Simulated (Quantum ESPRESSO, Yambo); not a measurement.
# CdS (Greenockite): Bethe-Salpeter spectra with Yambo, part 2 of 3

Wanted: excitons and ε₂ of CdS (Greenockite), with cost.

Quantum ESPRESSO 7.5 and Yambo 5.3.0; PBE and many-body steps on it, plane waves. Known limits of the many-body steps: not at the basis limit; no spin-orbit coupling in some runs; coarse k mesh; bindings not settled in the k mesh.

So far. Step 4 (Screening and self-energy, 3×3×2 mesh, 172 bands …): The gap on the mesh goes from 1.22 eV to 2.12 eV, a correction of +0.90 eV. Step 5 (Empty states on the mesh, 3×3×2 mesh, 98 bands): On this mesh the gap is 1.203 eV.

## (7) Excitons

Optical absorption needs the electron-hole interaction, solved here in a basis of vertical transitions on the mesh.

This step: Bethe-Salpeter equation on PBE with a scissors shift with spin-orbit coupling, plane waves, norm-conserving pseudopotentials.

Contents of bse3.in:

```
optics
bss
bse
em1s
dipoles
rim_cut
RandQpts= 1000000
RandGvec= 1 RL
Chimod= "HARTREE"
BSKmod= "SEX"
BSEmod= "resonant"
BSSmod= "d"
BSENGexx= 20 Ry
BSENGBlk= 4 Ry
% BSEQptR
 1 | 1 |
%
% BSEBands
 41 | 56 |
%
% BEnRange
 0 | 4 | eV
%
% BDmRange
 0.1 | 0.1 | eV
%
BEnSteps= 81
% BLongDir
 1 | 0 | 0 |
%
% BndsRnXs
 17 | 98 |
%
NGsBlkXs= 4 Ry
% LongDrXs
 1 | 1 | 1 |
%
% KfnQP_E
 0.9 | 1.0 | 1.0 |
%
WRbsWF
FFTGvecs= 42 Ry
```

Launch:

```console
$ OMP_NUM_THREADS=2 mpirun -n 4 yambo -F bse3.in -J bse3 -C bse3 > bse3.log
```

The program printed:

```text
 Yambo, version 5.3.0

 [02] CORE Variables Setup
 =========================

  [... cell, symmetries and grids as in the set-up ...]

  [02.05] Energies & Occupations
  ==============================

  [X] === General ===
  [X] Electronic Temperature                        :  0.000000  0.000000 [eV K]
  [X] Bosonic    Temperature                        :  0.000000  0.000000 [eV K]
  [X] Finite Temperature mode                       : no
  [X] El. density                                   :  0.52251E+24 [cm-3]
  [X] Fermi Level                                   :  6.958424 [eV]

  [X] === Gaps and Widths ===
  [X] Conduction Band Min                           :  1.203217 [eV]
  [X] Valence Band Max                              :  0.000000 [eV]
  [X] Filled Bands                                  :   52
  [X] Empty Bands                                   :   53   98
  [X] Direct Gap                                    :  1.203217 [eV]
  [X] Direct Gap localized at k                     :  1
  [X] Indirect Gap                                  :  1.203217 [eV]
  [X] Indirect Gap between kpts                     :  1  1
  [X] Last valence band width                       :  1.628962 [eV]
  [X] 1st conduction band width                     :  3.415024 [eV]

 [03] Transferred momenta grid and indexing
 ==========================================

 [BZ sampling] Q-grid is User defined and/or read from the database

 IBZ Q-points                                      :   6
 BZ  Q-points                                      :  18

 K/Q-points units:
 rlu = crystal or reduced units; cc = cartesian coordinates; iku = interal k-units

 Q [1]          [rlu]:  0.000000  0.000000  0.000000
 Q [2]          [rlu]:  0.000000  0.000000 -0.500000
 Q [3]          [rlu]:  0.12044E-16  0.33333       0.0000
 Q [4]          [rlu]:  0.12044E-16  0.33333     -0.50000
 Q [5]          [rlu]:  0.333333  0.333333  0.000000
 Q [6]          [rlu]:  0.333333  0.333333 -0.500000

  [03.01] X + BSE indexes
  =======================

   [03.01.01] Sigma indexes
   ========================

 [04] Coloumb potential Random Integration (RIM)
 ===============================================

  [04.01] RIM initialization
  ==========================

  * Diagonal components only detected *

  8 x (sBL volume)        :  0.164154 [a.u.]
  sBZ random points       :  1000000
  Points outside the sBZ  :   7980387
  RL volume               :  0.369347 [a.u.]
  Integrated volume       :  0.370254 [a.u.]

  [04.02] RIM integrals
  =====================

  Gamma point sphere radius             :  0.099319 [a.u.]
  Points outside the sphere             :   800083
  [Int_sBZ(q=0) 1/q^2]*(Vol_sBZ)^(-1/3) =:  7.699232
                                 should be <:  7.795600

  Summary of Coulomb integrals for non-metallic bands |Q|[au] RIM/Bare

  Q [1] 0.100000E-4 0.987638 * Q [2] 0.247596 0.995591
  Q [3] 0.309345 1.086262 * Q [4] 0.396230 1.048070
  Q [5] 0.535802 1.031296 * Q [6] 0.590244 1.024490

 [05] External/Internal QP corrections
 =====================================

 [QP_apply] Action to be applied: USER defined scissor

  [05.01]  QP corrections report
  ==============================

  [K+QP] === General ===
  [K+QP] Electronic Temperature                     :  0.000000  0.000000 [eV K]
  [K+QP] Bosonic    Temperature                     :  0.000000  0.000000 [eV K]
  [K+QP] Finite Temperature mode                    : no
  [K+QP] El. density                                :  0.52251E+24 [cm-3]
  [K+QP] Fermi Level                                :  0.000000 [eV]

  [K+QP] === Gaps and Widths ===
  [K+QP] Conduction Band Min                        :  2.103217 [eV]
  [K+QP] Valence Band Max                           :  0.000000 [eV]
  [K+QP] Filled Bands                               :   52
  [K+QP] Empty Bands                                :   53   98
  [K+QP] Direct Gap                                 :  2.103217 [eV]
  [K+QP] Direct Gap localized at k                  :  1
  [K+QP] Indirect Gap                               :  2.103217 [eV]
  [K+QP] Indirect Gap between kpts                  :  1  1
  [K+QP] Last valence band width                    :  1.628962 [eV]
  [K+QP] 1st conduction band width                  :  3.415024 [eV]

  [coarse-grid] Minimum Bare Gap        [ev]:  1.203217
  [coarse-grid] Minimum Gap Correction  [ev]:  0.900000

  Eqp @ K [1]
  -101.2912 -101.2912 -101.2912 -101.2912  -66.4033  -66.4033  -66.4031  -66.4031
  -60.58669 -60.58669 -60.58668 -60.58668 -60.58651 -60.58651 -60.58609 -60.58609
  -12.36726 -12.36726 -11.93283 -11.93283  -7.96916  -7.96915  -7.96218  -7.96218
  -7.906575 -7.906574 -7.553241 -7.553241 -7.460438 -7.460438 -7.290714 -7.290714
  -7.146271 -7.146271 -7.135953 -7.135952 -6.981396 -6.981395 -6.681545 -6.681545
  -4.400553 -4.400553 -0.805951 -0.805951 -0.764995 -0.764995 -0.070338 -0.070338
[...]
19.83817  19.83852
  Eqp @ K [2]
[...]
21.54871  21.54909
  Eqp @ K [3]
[...]
18.67266  18.68189
  Eqp @ K [4]
[...]
18.84394  18.84776
  Eqp @ K [5]
[...]
20.66365  20.66380
  Eqp @ K [6]
[...]
13.16752  13.16752  13.18502  13.18502  14.76688  14.76688  14.79714  14.79714
   15.73093  15.73093  15.85985  15.85985  16.71083  16.71083  16.73175  16.73175
   16.89163  16.89163  16.93636  16.93636  19.41131  19.41133  19.41442  19.41444
   19.62361  19.62536

 [06] Dipoles
 ============

  [06.01] Setup: observables and procedures
  =========================================

  [WARNING] [x,Vnl] slows the Dipoles computation. To neglect it rename the ns.kb_pp file

  [WARNING] [r,Vnl^pseudo] included in position and velocity dipoles.

  [WARNING] In case H contains other non local terms, these are neglected

 [07] Static Dielectric Matrix
 =============================

 [WR./bse3//ndb.em1s]------------------------------------------------------------
  Brillouin Zone Q/K grids (IBZ/BZ)                :   6  18   6  18
  RL vectors                                       :  3045 [WF]
  Coulomb cutoff potential                         : none
  Electronic Temperature                           :  0.000000 [K]
  Bosonic    Temperature                           :  0.000000 [K]
  Static diel. fun.  energies                      : Perdew, Burke & Ernzerhof(X)+Perdew, Burke & Ernzerhof(C)
  wavefunctions                                    : Perdew, Burke & Ernzerhof(X)+Perdew, Burke & Ernzerhof(C)
  Global Gauge                                     : length
  X matrix size                                    :  111
  X band range                                     :   17   98
  X e/h energy range                               : -1.000000 -1.000000 [eV]
  X Time ordering                                  : T
  X Hxc Kernel                                     : HARTREE
  X Drude frequency                                :  0.000000  0.000000
  X poles                                          :  100.0000 [o/o]
  RL vectors in the sum                            :  3045
  [r,Vnl] included                                 : yes
  Field direction                                  :  0.577350E-5  0.577350E-5  0.577350E-5
  BZ energy Double Grid                            : no
  BZ energy DbGd points                            : 0
  BZ Q point size factor                           : -1.000000
  X Optical Averaged directions                    : none

 [08] Bethe Salpeter Equation driver
 ===================================

  [08.01] Bethe Salpeter Equation @q1
  ===================================

   [08.01.01] Transition pre-analysis @q1
   ======================================

   [08.01.02] Transition Groups build-up @q1
   =========================================

   [BSK] Transition groups (total):  12
   [BSK] Size (resonant):   864
   [BSK]         (total):   864
   [BSK] N. of matrices :  1

   [08.01.03] Loading Dipoles @q1
   ==============================

   [08.01.04] Independent Particles properties @q1
   ===============================================

   ==========================================================

   [BSE] Exchange components :  1039
   [BSE] Correlation components :   111   373

    [08.01.05.01] Screened interaction header I/O
    =============================================

    [08.01.05.02] Main kernel loop
    ==============================

    [08.01.05.03] Wave-Function Phases
    ==================================

    [BSE] WF phases found       :  44.61806 [o/o]

   [08.01.06] BSE solver(s) @q1
   ============================

   [08.01.07] Diago Solver @q1
   ===========================

 [11] Game Over & Game summary
```

This step gave:

```yaml
transitions_in_the_window: 864
direct_gap_of_the_transition_levels: 2.103 eV
lowest_state: 1.828 eV
first_strong_exciton_over_a_fiftieth_of_the_strongest_listed: 1.835 eV
binding_of_the_lowest_state_below_the_direct_gap: 0.2752 eV
coulomb_term_of_one_mesh_cell: 0.2825 eV
```

The binding is 0.97 times the screened Coulomb term of one mesh cell (0.28 eV), so it is not shown settled.

The lowest state lies at 1.828 eV, 0.275 eV under the direct gap.

Lines within 3 meV are set at the lowest of them, and the highest group, which the list may cut short, is left out. Lines of the exciton spectrum (strongest = 100):

```
position (eV)  lines merged  strength, relative
        1.828             2                 0.0
        1.835             2                 9.4
        1.846             1                 0.0
        1.850             1                 0.0
        1.869             2                 100
        1.902             1                 0.0
        1.909             2                  45
        1.934             1                 0.0
        2.579             2                 0.0
        2.592             2                 0.0
        2.619             2                 0.0
        2.653             2                 0.0
        3.373             2                 0.0
```

Field along x; broadening 0.1 eV; transition window only. Limits: finite bands, cutoff and mesh; coarse k mesh; exciton not shown settled in the k mesh. ε₂ against photon energy; read off at these points:

```
photon energy (eV)    BSE  no electron-hole interaction
              0.00  0.169                         0.117
              0.15  0.195                         0.133
              0.30  0.229                         0.152
              0.40  0.258                         0.167
              0.55  0.312                         0.196
              0.70  0.387                         0.234
              0.85  0.496                         0.285
              0.95  0.599                         0.330
              1.10  0.830                         0.423
              1.25   1.24                         0.566
              1.40   2.06                         0.803
              1.50   3.18                          1.06
              1.65   7.78                          1.78
              1.80   29.6                          3.64
              1.90   43.7                          7.02
              1.95   31.7                          10.6
              2.05   12.4                          27.3
              2.20   4.37                          23.1
              2.35   2.22                          6.24
              2.50   1.41                          2.62
              2.60   1.14                          1.74
              2.75  0.918                          1.11
              2.90  0.837                         0.822
              3.05  0.866                         0.678
              3.15  0.956                         0.633
              3.30   1.26                         0.623
              3.45   2.04                         0.682
              3.60   4.53                         0.847
              3.70   10.2                          1.07
              3.80   22.5                          1.47
              3.85   22.5                          1.81
              4.00   6.83                          4.58
```

## (8) Empty states on the mesh, 6×6×4 mesh, 98 bands

This step: Quantum ESPRESSO 7.5; DFT, PBE with spin-orbit coupling, plane waves, norm-conserving pseudopotentials.

Contents of pw.in:

```
&control
  calculation = 'nscf'
  prefix = 'x'
  outdir = 'o'
  pseudo_dir = 'pseudo'
/
&system
  ibrav = 0
  nat = 4
  ntyp = 2
  ecutwfc = 94.0
  nbnd = 98
  force_symmorphic = .true.
  noncolin = .true.
  lspinorb = .true.
/
&electrons
  conv_thr = 1e-9
  electron_maxstep = 80
  diago_full_acc = .true.
  diago_thr_init = 5e-6
/
ATOMIC_SPECIES
  Cd 112.41 Cd.upf
  S 32.06 S.upf
CELL_PARAMETERS angstrom
  4.1370000000 -0.0000000000 0.0000000000
  -2.0685000000 3.5827470955 0.0000000000
  0.0000000000 0.0000000000 6.7144000000
ATOMIC_POSITIONS crystal
  Cd 0.6666666667 0.3333333333 0.0000000000
  Cd 0.3333333333 0.6666666667 0.5000000000
  S 0.6666666667 0.3333333333 0.3750000000
  S 0.3333333333 0.6666666667 0.8750000000
K_POINTS automatic
  6 6 4 0 0 0
```

Launch:

```console
$ OMP_NUM_THREADS=1 mpirun -n 8 pw.x -nk 4 -in pw.in > pw.out
```

The program printed:

```text
[banner, memory and clock lines left out]
Program PWSCF v.7.5 starts

     Atomic positions and unit cell read from directory:
     o/x.save/

     Message from routine setup:
     using ibrav=0 with symmetry is DISCOURAGED, use correct ibrav instead

     bravais-lattice index     =            0
     lattice parameter (alat)  =       7.8178  a.u.
     unit-cell volume          =     671.5920 (a.u.)^3
     number of atoms/cell      =            4
     number of atomic types    =            2
     number of electrons       =        52.00
[...]
25.8966  25.8970

          k = 0.0000 0.0000 0.1540 ( 10281 PWs)   bands (ev):

[...]
25.5811  25.5829

          k = 0.0000 0.0000-0.3081 ( 10360 PWs)   bands (ev):

[...]
21.2636  21.2636  21.2636  21.2636  21.3330  21.3330  21.3330  21.3331
    22.5268  22.5268  22.5268  22.5268  23.7815  23.7815  23.7815  23.7815
    27.6071  27.6079

          k = 0.0000 0.1925 0.0000 ( 10299 PWs)   bands (ev):

     [... further k-points ...]

     highest occupied, lowest unoccupied level (ev):     6.9584    8.1616

     XML data file, pseudopotentials, collected wavefunctions
```

It took 77 s on 8 MPI ranks; peak memory 1.2 GiB.

Numbers from this step:

* gap: 1.203 eV
* k of the valence top: 0, 0, 0
* k of the conduction bottom: 0, 0, 0
* least direct gap: 1.203 eV
* k points computed: 24
* lowest point of the top converged band, above the valence top: 17.78 eV

On this mesh the gap is 1.203 eV.

## (9) Conversion and set-up

This step: Yambo 5.3.0; conversion and set-up on PBE with spin-orbit coupling, plane waves, norm-conserving pseudopotentials.

Launch:

```console
$ (cd o/x.save; p2y > p2y.log; mv SAVE ../..); yambo > setup.log
```

The program printed:

```text
 Yambo, version 5.3.0

 [02] CORE Variables Setup
 =========================

  [02.01] Unit cells
  ==================

  Cell kind             :  HCP
  Atoms in the cell     :  Cd  S
  number of Cd atoms    :  2
  number of S  atoms    :  2

  List of atomic masses
  Mass of Cd    :  112.4100
  Mass of S     :  32.06000

  List of atomic coordinates    : [cc]
  Cd1       :  3.908898  2.256804  0.000000  order 1
  Cd2       : -0.39089E-09   4.5136       6.3442      order 2
  S1       :  3.908898  2.256804  4.758141  order 3
[...]
Q [ 1]         [rlu]:  0.000000  0.000000  0.000000
 Q [ 2]         [rlu]:  0.000000  0.000000  0.250000
 Q [ 3]         [rlu]:  0.000000  0.000000 -0.500000
[...]
Q [ 8]         [rlu]:  0.12044E-16  0.33333      0.25000
 Q [ 9]         [rlu]:  0.12044E-16  0.33333     -0.50000
 Q [10]         [rlu]: -0.18066E-16 -0.50000       0.0000
     [... 12 further rows ...]
 Q [23]         [rlu]: -0.12044E-16 -0.33333      0.25000
 Q [24]         [rlu]: -0.166667 -0.333333  0.250000

  [03.01] X indexes
  =================

   [03.01.01] Sigma indexes
   ========================

 [06] Game Over & Game summary
```

[end of part 2 of 3]

[Paths, hosts, dates, memory and timing lines, banners, echoed tables and standing remarks are left out of the program output.]

[Logs are printed without paths, hosts, clocks, repeated set-up lines and the standing remarks that a program may print on its own settings, such as how far it seeks lower states.]

[Runs of the session that timed out or met a known fault of the program may be left out.]

[Hosts, paths, dates, database ids (printed as entryN), source tags and the programs' standing remarks are cut or masked in the printed files.]
